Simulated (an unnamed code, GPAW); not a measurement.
# Accuracy in the optics of AsN (model structure), part 2 of 2

Aim: to see which settings the spectrum of AsN (model structure) depends on. The cell was made here by substitution or stacking, whether or not such a phase is known. The cell is first relaxed with the unnamed code.

GPAW 26.7.0; DFT, revPBE, plane-wave PAW (GPAW data sets), scalar-relativistic, RPA, optical limit.

So far. Step 3 (Ground state): There is a gap, 0.63 eV on this mesh (points off the mesh can give less), so no carriers' term is needed. Step 6 (Scissors of 0.5 eV): The static polarisability goes from 4.08 to 3.50 Å and the strongest peak goes from 5.55 to 6.06 eV.

**7. Fewer bands**

Transitions reach only as high as the empty bands summed, and the bands left out also lower the static response.

File df.py:

```python
from gpaw.response.df import DielectricFunction

df = DielectricFunction('full.gpw', frequencies={'type': 'nonlinear', 'domega0': 0.03, 'omega2': 8},
                        ecut=30,
                        eta=0.1,
                        nbands=23,
                        truncation='2D',
                        txt='df.txt')
for direction in ['x']:
    df.get_polarizability(xc='RPA', direction=direction, filename=f'df_{direction}.csv')
```

Started as:

```bash
$ OMP_NUM_THREADS=1 python df.py
```

Numbers of over 12 decimals in the logs are rounded to 6 here.

Output:

```text
Using integrator: PointIntegrator
NonLinearFrequencyDescriptor(from 0.000 to 31.274 eV, 399 points)
Nonperiodic BCs:  [False False  True]
Using integrator: PointIntegrator
NonLinearFrequencyDescriptor(from 0.000 to 31.274 eV, 399 points)
Nonperiodic BCs:  [False False  True]

Calculating chi0 body with:
    Ground state adapter containing:
    Number of spins: 1
    Number of kpoints: 432
    Number of irreducible kpoints: 130
    Number of completely occupied states: 10
    Number of partially occupied states: 10

    Linear response parametrization:
    q_c: [0.0, 0.0, 0.0]
[...]
Calculating chi0 optical extensions with:
    Ground state adapter containing:
    Number of spins: 1
    Number of kpoints: 432
    Number of irreducible kpoints: 130
    Number of completely occupied states: 10
    Number of partially occupied states: 10

    Linear response parametrization:
    Number of frequency points: 399
    Planewave cutoff: 30.0
    Number of bands: 23
    Number of planewaves: 85
    Broadening (eta): 0.1
Integrating chi0 head and wings.

Symmetries of q_c:
    Direct symmetries (Uq -> q): 2
    Indirect symmetries (TUq -> q): 2
In total 4 allowed symmetries.

130 groups of equivalent kpoints. 69.907407% reduction.

Integral kind: spectral function wings
```

Numbers from this step:

| Property | Result |
| --- | --- |
| static polarisability along x | 3.959 Å |

The runs together. Table of absorbance of the free sheet by photon energy; read off at these points:

```tsv
photon energy (eV)	base run (%)	fewer bands (%)
0.00	0	0
0.50	0.0248	0.0247
1.00	0.188	0.187
1.50	3.31	3.29
2.00	5.06	5.06
2.13	6.07	6.09
2.50	4.57	4.57
3.00	3.55	3.56
3.50	4.92	4.85
4.00	6.47	6.36
4.50	8.14	8.04
5.00	7.43	7.32
5.50	10.2	10.1
5.56	10.4	10.5
6.00	8.41	-
6.50	6.26	-
7.00	6.38	-
7.50	8.39	-
8.00	8.62	-
8.27	9.21	-
8.50	8.09	-
9.00	9.02	-
9.50	7.06	-
10.00	5.23	-
10.50	4.92	-
11.00	7.09	-
11.50	5.55	-
12.00	6.17	-
12.50	7.38	-
12.92	7.52	-
13.00	7.26	-
13.50	6.90	-
14.00	6.52	-
14.50	7.06	-
15.00	6.02	-
15.50	5.47	-
16.00	5.10	-
16.50	4.71	-
17.00	5.12	-
17.50	4.33	-
18.00	3.96	-
```

The static polarisability goes from 4.08 to 3.96 Å.

**8. Local-field cutoff, 100 eV**

The size of the dielectric matrix is changed.

File df.py:

```python
from gpaw.response.df import DielectricFunction

df = DielectricFunction('full.gpw', frequencies={'type': 'nonlinear', 'domega0': 0.03, 'omega2': 8},
                        ecut=100,
                        eta=0.1,
                        nbands=51,
                        truncation='2D',
                        txt='df.txt')
for direction in ['z']:
    df.get_polarizability(xc='RPA', direction=direction, filename=f'df_{direction}.csv')
```

Started as:

```bash
$ OMP_NUM_THREADS=1 python df.py
```

Output:

```text
Using integrator: PointIntegrator
NonLinearFrequencyDescriptor(from 0.000 to 43.235 eV, 446 points)
Nonperiodic BCs:  [False False  True]
Using integrator: PointIntegrator
NonLinearFrequencyDescriptor(from 0.000 to 43.235 eV, 446 points)
Nonperiodic BCs:  [False False  True]

Calculating chi0 body with:
    Ground state adapter containing:
    Number of spins: 1
    Number of kpoints: 432
    Number of irreducible kpoints: 130
    Number of completely occupied states: 10
    Number of partially occupied states: 10

    Linear response parametrization:
    q_c: [0.0, 0.0, 0.0]
[...]
Calculating chi0 optical extensions with:
    Ground state adapter containing:
    Number of spins: 1
    Number of kpoints: 432
    Number of irreducible kpoints: 130
    Number of completely occupied states: 10
    Number of partially occupied states: 10

    Linear response parametrization:
    Number of frequency points: 446
    Planewave cutoff: 100.0
    Number of bands: 51
    Number of planewaves: 503
    Broadening (eta): 0.1
Integrating chi0 head and wings.

Symmetries of q_c:
    Direct symmetries (Uq -> q): 2
    Indirect symmetries (TUq -> q): 2
In total 4 allowed symmetries.

130 groups of equivalent kpoints. 69.907407% reduction.

Integral kind: spectral function wings
```

The runs together. Table of Im polarisability per area by photon energy; read off at these points:

```tsv
photon energy (eV)	base run (Å)	local-field cutoff, 100 eV (Å)
0.00	0	0
0.50	2.4e-4	2.3e-4
1.00	5.2e-4	4.9e-4
1.50	0.00128	0.00113
2.00	0.00371	0.00317
2.50	0.00528	0.00479
3.00	0.00516	0.00489
3.50	0.00754	0.00674
4.00	0.0178	0.0152
4.50	0.0275	0.0233
5.00	0.0428	0.0385
5.50	0.0724	0.0618
6.00	0.0969	0.0960
6.50	0.0818	0.0844
7.00	0.118	0.120
7.15	0.136	0.136
7.50	0.120	0.120
8.00	0.116	0.117
8.50	0.101	0.101
9.00	0.113	0.113
9.50	0.126	0.124
10.00	0.150	0.147
10.50	0.194	0.192
11.00	0.204	0.202
11.50	0.232	0.234
12.00	0.211	0.214
12.50	0.227	0.227
13.00	0.229	0.232
13.50	0.266	0.267
14.00	0.267	0.275
14.50	0.253	0.266
15.00	0.243	0.250
15.50	0.252	0.254
16.00	0.280	0.281
16.13	0.293	0.295
16.50	0.268	0.270
17.00	0.283	0.287
17.50	0.328	0.336
18.00	0.396	0.398
```

**9. The ladder**

Missteps, static runs and runs along another axis are left out of this table.

The runs compared:

```tsv
no.	run	static polarisability along x (Å)
1	dielectric function, RPA	4.077
2	scissors of 0.5 eV	3.502
3	fewer bands	3.959
```

**10. Results**

```yaml
static_polarisability_along_x: 4.08 Å
strongest_absorbance_peak: 5.55 eV
peak_absorbance: 10.4 %
```

In words: The static polarisability moves most in “scissors of 0.5 eV” (-14 %) and “fewer bands” (-3 %). In the base run the highest peak of the absorbance is 10.4 % of normally incident light, at 5.55 eV (E ∥ x, up to 18 eV). Across the runs of step 9 the static polarisability along x runs from 3.50 Å (scissors of 0.5 eV) to 4.08 Å (dielectric function, RPA). Excitons and phonon-assisted transitions are missing; revPBE gaps are as a rule too small, which pulls the onset down and the polarisability up. The sum runs over mesh points, so small or evenly spaced maxima can still be ripples of the mesh. The curves end at 18 eV, about where the summed bands run out. GPAW gives the polarisability directly, with the Coulomb interaction cut off across the sheet.

[Machine, clock and banner lines and Python warnings are left out of the logs.]

[Logs are printed without paths, hosts, clocks, repeated set-up lines and the standing remarks that a program may print on its own settings, such as how far it seeks lower states.]

[Hosts, paths, dates, database ids (printed as entryN), source tags and the programs' standing remarks are cut or masked in the printed files.]
